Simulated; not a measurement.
# Cost against accuracy in the optics of SnCl4 (model structure)

Settings are changed, step by step, from a base run on SnCl4 (model structure). The cell was made here by substitution or stacking, whether or not such a phase is known.

Method: DFT, PBE, plane-wave PAW, default files, scalar-relativistic, independent-particle optical response without local fields.

### Step 1. Set-up

The cell holds 5 atoms: 1 Sn and 4 Cl. Its edges and angles: a = 5.838 Å, b = 8.256 Å, c = 34.636 Å, α = 90.0°, β = 90.0°, γ = 45.0°. All F replaced by Cl in a single layer of SnF4. Vacuum lies along c. The height across the vacuum is the one that the program set for its solve, not the one typed.

### Step 2. Relaxation

Spectra hang on bond lengths, so the cell is first brought to its minimum.

This step: DFT, PBE, plane-wave PAW, default files, scalar-relativistic, relaxation.

input.yaml

```yaml
crystal:
  lattice:
    - [5.83773842, 0.0, 0.0]
    - [5.83773842, 5.83773842, 0.0]
    - [0.0, 0.0, 19.75882]
  atoms:
    - { symbol: Sn, position: [0.0, 0.0, 0.5] }
    - { symbol: Cl, position: [0.5, 0.5, 0.5] }
    - { symbol: Cl, position: [0.5, 0.0, 0.5] }
    - { symbol: Cl, position: [0.0, 0.0, 0.637104] }
    - { symbol: Cl, position: [0.0, 0.0, 0.362896] }
  periodic: [true, true, false]
kpoints:
  mp_grid: { grid: [7, 7, 1] }
scf:
  occupations: { method: fermi_dirac, width: 0.05 }
hamiltonian:
  xc: pbe
  pseudopotentials: { kind: paw }
output:
  forces: true
  stress: true
relax:
  f_tol: 0.02
  max_steps: 50
  cell: {}
```

On the command line:

```
dft run input.yaml --threads 4 --pin off --max-ram 8192MiB --backend cpu --events-out ev --progress --plain --runs-dir out
```

Numbers of over 12 decimals in the logs are rounded to 6 here.

Output:

```text
[...]
cell:  # Å, volume = 930.5749 Å³
    - [5.183361, 0, 0.0]
    - [5.183361, 5.183361, 0.0]
    - [0.0, 0.0, 34.63605302912]
  atoms:
    - { symbol: Sn, position: [0, 0, 0.285235] }
    - { symbol: Cl, position: [0.500000, 0.5, 0.285235] }
    - { symbol: Cl, position: [0.500000, 0, 0.285235] }
    - { symbol: Cl, position: [0, 0, 0.352479] }
    - { symbol: Cl, position: [0, 0, 0.217991] }
[key lines of the parts left out:]
SCF converged after 7 iterations
Free energy (F): -10346.007552 eV
Fermi energy:    -7.075099 eV
P = ½ c Tr σ = -0.0363 N/m
```

Elapsed: 35 s, on 4 threads of Intel Xeon Platinum 8488C (Sapphire Rapids), shared host; peak memory 1.6 GiB; 2.1 min of CPU time.

With the open boundary the program solves in a cell lengthened to 34.6 Å along the normal; volumes below are of that cell.

The steps of the relaxation:

```
step  energy less that of the first step (eV)  largest force component (eV/Å)  volume (Å³)
   1                                   0.0000                          1.8739      1180.37
   2                                  -0.8535                          1.6178      1151.43
   3                                  -1.3538                          0.1584      1132.43
   4                                  -1.7970                          0.3785      1022.53
   5                                  -1.9603                          0.3158       917.89
   6                                  -1.9714                          0.0265       924.69
   7                                  -1.9719                          0.0085       930.57
  8*                                  -1.9692                          0.0065       930.57
```

Relaxation steps marked * repeat the geometry before them on a plane-wave basis chosen anew for their cell, so energy and pressure can jump there.

Forces are held to the 16 operations that the run works with; a distortion that breaks them can't arise in this run.

```
cell as run  before  after   change
      a (Å)   5.838  5.183  -11.2 %
      b (Å)   8.256  7.330  -11.2 %
```

The atoms that moved most (Å, along periodic axes as changes of fractional coordinates times the final cell, across vacuum about the mean position):

```
atom     dx     dy      dz  length
 Cl4  0.000  0.000  -0.380   0.380
 Cl5  0.000  0.000   0.380   0.380
```

The relaxed structure:

```cif
data_structure
_symmetry_space_group_name_H-M 'P 1'
_symmetry_Int_Tables_number 1
_cell_length_a 5.1834
_cell_length_b 7.3304
_cell_length_c 34.6361
_cell_angle_alpha 90.000
_cell_angle_beta 90.000
_cell_angle_gamma 45.000
_cell_volume 930.57
loop_
_atom_site_label
_atom_site_type_symbol
_atom_site_fract_x
_atom_site_fract_y
_atom_site_fract_z
_atom_site_occupancy
Sn1 Sn 0.00000 0.00000 0.28523 1
Cl2 Cl 0.50000 0.50000 0.28523 1
Cl3 Cl 0.50000 0.00000 0.28523 1
Cl4 Cl 0.00000 0.00000 0.35248 1
Cl5 Cl 0.00000 0.00000 0.21799 1
```

The relaxation ends with a largest force component of 0.0065 eV/Å.

### Step 3. Spectrum

The spectrum is a sum over vertical transitions between filled and empty bands at the fixed density, so many empty bands are needed.

This step: DFT, PBE, plane-wave PAW, default files, scalar-relativistic, independent-particle optical response without local fields.

input.yaml

```yaml
crystal:
  lattice:
    - [5.1833612505, 0.0, 0.0]
    - [5.1833612505, 5.1833612505, 0.0]
    - [0.0, 0.0, 19.66]
  atoms:
    - { symbol: Sn, position: [0.0, 0.0, 0.5] }
    - { symbol: Cl, position: [0.5, 0.5, 0.5] }
    - { symbol: Cl, position: [0.5, 0.0, 0.5] }
    - { symbol: Cl, position: [0.0, 0.0, 0.6184668814] }
    - { symbol: Cl, position: [0.0, 0.0, 0.3815331186] }
kpoints:
  mp_grid: { grid: [7, 7, 1] }
scf:
  occupations: { method: fixed }
hamiltonian:
  xc: pbe
  pseudopotentials: { kind: paw }
output:
  optics:
    e_range: [0, 12]
    de: 0.05
    sigma: 0.1
    nscf_kmesh: { grid: [10, 10, 1] }
    bands: { spectra_wanted_up_to: 12 }
```

Output:

```text
[...]
Crystal: 5 atoms, lattice volume = 528.210 Å³
Basis set: ecut = 420 eV, 10361 PW (Γ)
Bands: 26, of which v1, the nominal top of the filled ones, is band 21 counted from 1 (20 counted from 0)
[...]
k-points: 10 of 49
[...]
SCF 1 converged in 10 iterations: F = -10346.007747 eV  dr2 = 2.33e-13
[...]
SCF converged after 10 iterations
Free energy (F): -10346.007747 eV
[...]
Fermi energy:    -5.341580 eV
[...]
(head of the table of spectra)
# eps_inf(xx yy zz) = 1.934255 1.934255 1.963956
# eps_inf_bands = all
# eps_inf_summed_bands(xx yy zz) = 1.903503 1.903503 1.935169
# eps_inf_completed(xx yy zz) = 1.934255 1.934255 1.963956
# k_sum = mesh_cells
# eps2_relative_error = 0.0014
# eps_inf_relative_error = 0.0046
# f_sum_n_eff(xx yy zz) = 24.417106 24.417106 24.814303 of n_electrons = 42.000000
# f_sum_n_eff_momentum_only(xx yy zz) = 29.960430 29.960430 30.929915
# n_bands = 70
# n_bands_set_by = photon_energy
# valid_up_to_ev = 16.002744
# evaluated_top_ev = 38.600000
# all_electron_strengths = true
# band_completion = completed
# lanczos_steps = 9
# wanted_up_to_ev = 12.000000
# change_inside_cells = 0.0008 (estimated)
```

Wall time 26 s (4 threads); peak memory 1.8 GiB.

Numbers from this step:

* static polarisability along x: 1.462 Å
* onset (0.5 % absorbance, or the direct gap if higher): 1.817 eV
* strongest absorbance peak: 10.38 eV
* peak absorbance: 13.80 %
* least direct gap on the mesh: 1.811 eV
* bands summed: 70
* spectra valid up to: 16.00 eV
* program's estimate of the k-sum error in Im epsilon: 0.14 %
* electrons in the f-sum: 24.42

The absorbance of the free sheet, E ∥ x or y by photon energy; read off at these points:

```csv
photon energy (eV),"absorbance of the free sheet, E ∥ x or y (%)"
1.500,0
1.750,0.174
2.000,1.37
2.250,1.36
2.500,1.22
2.750,1.10
3.000,1.03
3.250,1.04
3.500,0.654
3.750,0.492
4.000,0.586
4.250,6.96
4.500,3.64
4.750,1.46
5.000,2.12
5.250,5.97
5.500,5.67
5.750,6.11
6.000,8.21
6.250,4.97
6.500,3.86
6.750,2.89
7.000,2.48
7.250,3.36
7.500,6.64
7.550,7.32
7.750,3.98
8.000,3.36
8.250,3.06
8.500,3.27
8.750,3.85
9.000,2.85
9.250,3.15
9.500,4.07
9.750,7.19
10.000,7.92
10.250,13.0
10.400,13.8
10.500,13.1
10.750,10.5
11.000,7.31
11.250,8.99
11.300,9.22
11.500,8.42
11.750,7.07
12.000,6.68
```

### Step 4. Line width, 0.3 eV

The broadening is typed; it stands in for lifetimes and for the finite mesh, and it sets peak heights.

Changes to input.yaml since step 3:

```diff
@@ -22,3 +22,3 @@
     de: 0.05
-    sigma: 0.1
+    sigma: 0.3
     nscf_kmesh: { grid: [10, 10, 1] }
```

Output:

```text
[...]
Crystal: 5 atoms, lattice volume = 528.210 Å³
Basis set: ecut = 420 eV, 10361 PW (Γ)
Bands: 26, of which v1, the nominal top of the filled ones, is band 21 counted from 1 (20 counted from 0)
[...]
k-points: 10 of 49
[...]
SCF 1 converged in 10 iterations: F = -10346.007747 eV  dr2 = 2.33e-13
[...]
SCF converged after 10 iterations
Free energy (F): -10346.007747 eV
[...]
Fermi energy:    -5.341580 eV
[...]
(head of the table of spectra)
# eps_inf(xx yy zz) = 1.936461 1.936461 1.965961
# eps_inf_bands = all
# eps_inf_summed_bands(xx yy zz) = 1.909751 1.909751 1.940953
# eps_inf_completed(xx yy zz) = 1.936461 1.936461 1.965961
# k_sum = mesh_cells
# eps2_relative_error = 0.0004
# eps_inf_relative_error = 0.0047
# f_sum_n_eff(xx yy zz) = 25.003329 25.003329 25.392473 of n_electrons = 42.000000
# f_sum_n_eff_momentum_only(xx yy zz) = 30.750297 30.750297 31.779243
# n_bands = 75
# n_bands_set_by = photon_energy
# valid_up_to_ev = 16.190855
# evaluated_top_ev = 40.750000
# all_electron_strengths = true
# band_completion = completed
# lanczos_steps = 8
# wanted_up_to_ev = 12.000000
# change_inside_cells = 0.0006 (estimated)
```

Elapsed: 26 s, on 4 threads; peak memory 1.7 GiB.

This step gave:

- static polarisability along x: 1.465 Å
- onset (0.5 % absorbance, or the direct gap if higher): 1.811 eV
- strongest absorbance peak: 10.44 eV
- peak absorbance: 12.52 %
- bands summed: 75
- spectra valid up to: 16.19 eV
- program's estimate of the k-sum error in Im epsilon: 0.04 %
- electrons in the f-sum: 25.00

The runs together. The absorbance of the free sheet by photon energy; read off at these points:

| photon energy (eV) | base run (%) | line width, 0.3 eV (%) |
| --- | --- | --- |
| 1.000 | 0 | 3.5e-5 |
| 1.250 | 0 | 0.00275 |
| 1.500 | 0 | 0.0602 |
| 1.750 | 0.174 | 0.408 |
| 2.000 | 1.37 | 1.02 |
| 2.250 | 1.36 | 1.30 |
| 2.500 | 1.22 | 1.24 |
| 2.750 | 1.10 | 1.12 |
| 3.000 | 1.03 | 1.05 |
| 3.250 | 1.04 | 0.941 |
| 3.500 | 0.654 | 0.725 |
| 3.750 | 0.492 | 0.750 |
| 4.000 | 0.586 | 2.12 |
| 4.250 | 6.96 | 4.35 |
| 4.500 | 3.64 | 3.91 |
| 4.750 | 1.46 | 2.36 |
| 5.000 | 2.12 | 3.05 |
| 5.250 | 5.97 | 5.06 |
| 5.500 | 5.67 | 5.91 |
| 5.750 | 6.11 | 6.36 |
| 5.950 | 7.91 | 6.67 |
| 6.000 | 8.21 | 6.62 |
| 6.250 | 4.97 | 5.43 |
| 6.500 | 3.86 | 4.00 |
| 6.750 | 2.89 | 3.10 |
| 7.000 | 2.48 | 2.87 |
| 7.250 | 3.36 | 3.88 |
| 7.500 | 6.64 | 5.24 |
| 7.550 | 7.32 | 5.31 |
| 7.750 | 3.98 | 4.70 |
| 8.000 | 3.36 | 3.57 |
| 8.250 | 3.06 | 3.24 |
| 8.500 | 3.27 | 3.31 |
| 8.750 | 3.85 | 3.40 |
| 9.000 | 2.85 | 3.16 |
| 9.250 | 3.15 | 3.38 |
| 9.500 | 4.07 | 4.66 |
| 9.750 | 7.19 | 6.80 |
| 10.000 | 7.92 | 9.13 |
| 10.250 | 13.0 | 11.6 |
| 10.400 | 13.8 | 12.5 |
| 10.450 | 13.5 | 12.5 |
| 10.500 | 13.1 | 12.4 |
| 10.750 | 10.5 | 10.6 |
| 11.000 | 7.31 | 8.60 |
| 11.250 | 8.99 | 8.32 |
| 11.300 | 9.22 | 8.36 |
| 11.500 | 8.42 | 8.18 |
| 11.750 | 7.07 | 7.44 |
| 12.000 | 6.68 | 7.10 |

The static polarisability goes from 1.46 to 1.47 Å, the least direct gap stays at 1.81 eV, the onset goes from 1.82 to 1.81 eV and the strongest peak stays at 10.4 eV, at about the same cost.

### Step 5. Uniaxial strain, x -4.0 %

How does the response follow a deformation of the cell?

Changes to input.yaml since step 4:

```diff
@@ -2,4 +2,4 @@
   lattice:
-    - [5.1833612505, 0.0, 0.0]
-    - [5.1833612505, 5.1833612505, 0.0]
+    - [4.9760268005, 0.0, 0.0]
+    - [4.9760268005, 5.1833612505, 0.0]
     - [0.0, 0.0, 19.66]
@@ -12,3 +12,3 @@
 kpoints:
-  mp_grid: { grid: [7, 7, 1] }
+  mp_grid: { grid: [8, 8, 1] }
 scf:
@@ -22,3 +22,3 @@
     de: 0.05
-    sigma: 0.3
+    sigma: 0.1
     nscf_kmesh: { grid: [10, 10, 1] }
```

Output:

```text
[...]
Crystal: 5 atoms, lattice volume = 507.081 Å³
Basis set: ecut = 420 eV, 9889 PW (Γ)
Bands: 26, of which v1, the nominal top of the filled ones, is band 21 counted from 1 (20 counted from 0)
[...]
k-points: 25 of 64
[...]
SCF 1 converged in 10 iterations: F = -10345.939867 eV  dr2 = 2.09e-12
[...]
SCF converged after 10 iterations
Free energy (F): -10345.939867 eV
[...]
Fermi energy:    -5.196753 eV
[...]
(head of the table of spectra)
# eps_inf(xx yy zz) = 1.909469 1.939688 1.975342
# eps_inf_bands = all
# eps_inf_summed_bands(xx yy zz) = 1.878860 1.908518 1.946332
# eps_inf_completed(xx yy zz) = 1.909469 1.939688 1.975342
# k_sum = mesh_cells
# eps2_relative_error = 0.0010
# eps_inf_relative_error = 0.0044
# f_sum_n_eff(xx yy zz) = 24.653283 24.534149 24.938036 of n_electrons = 42.000000
# f_sum_n_eff_momentum_only(xx yy zz) = 30.245712 30.107802 31.084023
# n_bands = 69
# n_bands_set_by = photon_energy
# valid_up_to_ev = 16.058965
# evaluated_top_ev = 38.750000
# all_electron_strengths = true
# band_completion = completed
# lanczos_steps = 10
# wanted_up_to_ev = 12.000000
# change_inside_cells = 0.0011 (estimated)
```

Run time: 43 s. Hardware: 4 threads; peak memory 2 GiB; 2.8 min of CPU time.

This step gave:

* static polarisability along x: 1.423 Å
* onset (0.5 % absorbance, or the direct gap if higher): 1.910 eV
* strongest absorbance peak: 10.38 eV
* peak absorbance: 14.65 %
* least direct gap on the mesh: 1.845 eV
* bands summed: 69
* spectra valid up to: 16.06 eV
* program's estimate of the k-sum error in Im epsilon: 0.1 %
* electrons in the f-sum: 24.65

The atoms keep their fractional positions in the strained cell; they aren't relaxed.

The static polarisability goes from 1.46 to 1.42 Å, the least direct gap goes from 1.81 to 1.84 eV, the onset goes from 1.82 to 1.91 eV and the strongest peak stays at 10.4 eV, at 1.7 times the base run's time.

### Step 6. One more variant

In this try the input is made faulty on purpose, to show what that does.

input.yaml

```yaml
crystal:
  lattice:
    - [5.1833612505, 0.0, 0.0]
    - [5.1833612505, 5.1833612505, 0.0]
    - [0.0, 0.0, 19.66]
  atoms:
    - { symbol: Sn, position: [0.0, 0.0, 0.5] }
    - { symbol: Cl, position: [0.5, 0.5, 0.5] }
    - { symbol: Cl, position: [0.5, 0.0, 0.5] }
    - { symbol: Cl, position: [0.0, 0.0, 0.6184668814] }
    - { symbol: Cl, position: [0.0, 0.0, 0.3815331186] }
kpoints:
  mp_grid: { grid: [7, 7, 1] }
scf:
  occupations: { method: fixed }
  max_iter: 60
hamiltonian:
  xc: pbe
  pseudopotentials: { kind: paw }
output:
  optics:
    e_range: [0, 12]
    de: 0.05
    sigma: 0.02
    nscf_kmesh: { grid: [3, 3, 1] }
    bands: { spectra_wanted_up_to: 12 }
    kdotp_interpolation: "off"
```

Output:

```text
[...]
Crystal: 5 atoms, lattice volume = 528.210 Å³
Basis set: ecut = 420 eV, 10361 PW (Γ)
Bands: 26, of which v1, the nominal top of the filled ones, is band 21 counted from 1 (20 counted from 0)
Symmetry: 16 space group operations
[...]
k-points: 10 of 49
[...]
SCF iter   1: F=—  HF=-10346.009411 eV  |F-HF|=—  |Δ(HF+E_count)|=         —  Δρ=1.20e-3  dr2=2.00e-2  ethr=1.77e-3  ⟨swp⟩=5.4  Hψ=1223  notcnv=0  defer=20
[...]
SCF iter  10: F=-10346.007747 eV  HF=-10346.007747 eV  |F-HF|=0.00e0  |Δ(HF+E_count)|=  1.82e-12  Δρ=6.94e-9  dr2=2.33e-13  ethr=1.00e-12  ⟨swp⟩=2.2  Hψ=512  notcnv=0
SCF 1 converged in 10 iterations: F = -10346.007747 eV  dr2 = 2.33e-13
[...]
NSCF: frozen V_eff on 3 k-points
[...]
WARN: output.optics: on 5 of the rows wanted, those up to 12.000 eV, the energy-loss function is not bounded in the bands left out, and is left empty along some axis. In full: what the bands over the 68 summed would add to eps1, eps2 and the energy-loss function is held between a lower and an upper bound (16 Lanczos steps). eps1, eps2 and their loss function (loss_summed_bands) are given on every row as the summed ba [...]
SCF converged after 10 iterations
Free energy (F): -10346.007747 eV
[...]
Internal energy: -10346.007747 eV  (E = F + TS)
E sigma→0 (E₀):  -10346.007747 eV
Fermi energy:    -5.341580 eV
[...]
--- Band table (eV; the first three rows and the last of 10) ---
  k-point 0: bands = [... 17 lower, -5.9919, -5.9919, -5.8627, -5.8627, -4.0512, 1.4626, 1.8262, 2.4232, ... 1 higher]
  k-point 1: bands = [... 17 lower, -6.0379, -5.9055, -5.8613, -5.7434, -3.9208, 1.6217, 1.8930, 2.4789, ... 1 higher]
  k-point 2: bands = [... 17 lower, -6.0535, -5.9774, -5.8579, -5.4865, -3.5001, 1.0894, 2.0784, 2.0804, ... 1 higher]
  k-point 9: bands = [... 17 lower, -6.2772, -5.4310, -5.3462, -5.3416, -1.9209, -0.9710, -0.4234, 1.9541, ... 1 higher]
```

The job ended after 5.5 s (4 threads; peak memory 0.88 GiB).

In the SCF lines HF is the Harris–Foulkes energy and dr2 the Hartree energy of the density residual, in eV; the loop may stop once dr2 is under the threshold and the program's other checks hold. Hψ counts applications of the Hamiltonian.

The run finished. A setting was moved off its sound value on purpose, so it serves as a test and not as the result.

The fault put into the input: a coarse mesh summed at its points with narrow lines (output.optics.kdotp_interpolation = "off", output.optics.nscf_kmesh.grid = [3, 3, 1] and output.optics.sigma = 0.02).

The cure is to go back to the base run's input.

The static polarisability goes from 1.46 to 1.50 Å and the least direct gap stays at 1.81 eV, in 21 % of the base run's time. The lines are 0.02 eV wide here and 0.1 eV there, which moves peaks by itself.

The absorbance of the free sheet has structure finer than the step of the table below, so its rows give means over 0.5 eV, whole bins alone (the curve runs from 0 to 12 eV). Peaks (eV: height): sound run 4.25: 6.96, 6.00: 8.21, 7.55: 7.32, 10.40: 13.8, 11.30: 9.22; this run 4.20: 24.7, 4.45: 23.5, 5.05: 30.9, 6.85: 27.8, 7.70: 23.7, 10.55: 39.4, 11.25: 26.6.

The runs together. Table of absorbance of the free sheet by photon energy; means over each step:

| photon energy (eV) | sound run (%) | this run (%) |
| --- | --- | --- |
| 1.0 | 0 | 0 |
| 1.5 | 0.0149 | 0 |
| 2.0 | 1.11 | 0.951 |
| 2.5 | 1.22 | 0.635 |
| 3.0 | 1.06 | 1.11 |
| 3.5 | 0.694 | 1.26 |
| 4.0 | 2.06 | 3.10 |
| 4.5 | 4.04 | 2.47 |
| 5.0 | 2.87 | 3.33 |
| 5.5 | 5.97 | 1.02 |
| 6.0 | 6.78 | 4.30 |
| 6.5 | 3.86 | 3.40 |
| 7.0 | 2.64 | 3.72 |
| 7.5 | 5.57 | 5.89 |
| 8.0 | 3.33 | 3.44 |
| 8.5 | 3.30 | 3.96 |
| 9.0 | 3.07 | 4.09 |
| 9.5 | 4.53 | 2.39 |
| 10.0 | 9.15 | 7.77 |
| 10.5 | 12.9 | 13.8 |
| 11.0 | 8.21 | 6.24 |
| 11.5 | 8.29 | 8.04 |

(Continued in part 2 of 2.)

[Logs are printed without paths, hosts, clocks, repeated set-up lines and the standing remarks that a program may print on its own settings, such as how far it seeks lower states.]

[Hosts, paths, dates, database ids (printed as entryN), source tags and the programs' standing remarks are cut or masked in the printed files.]
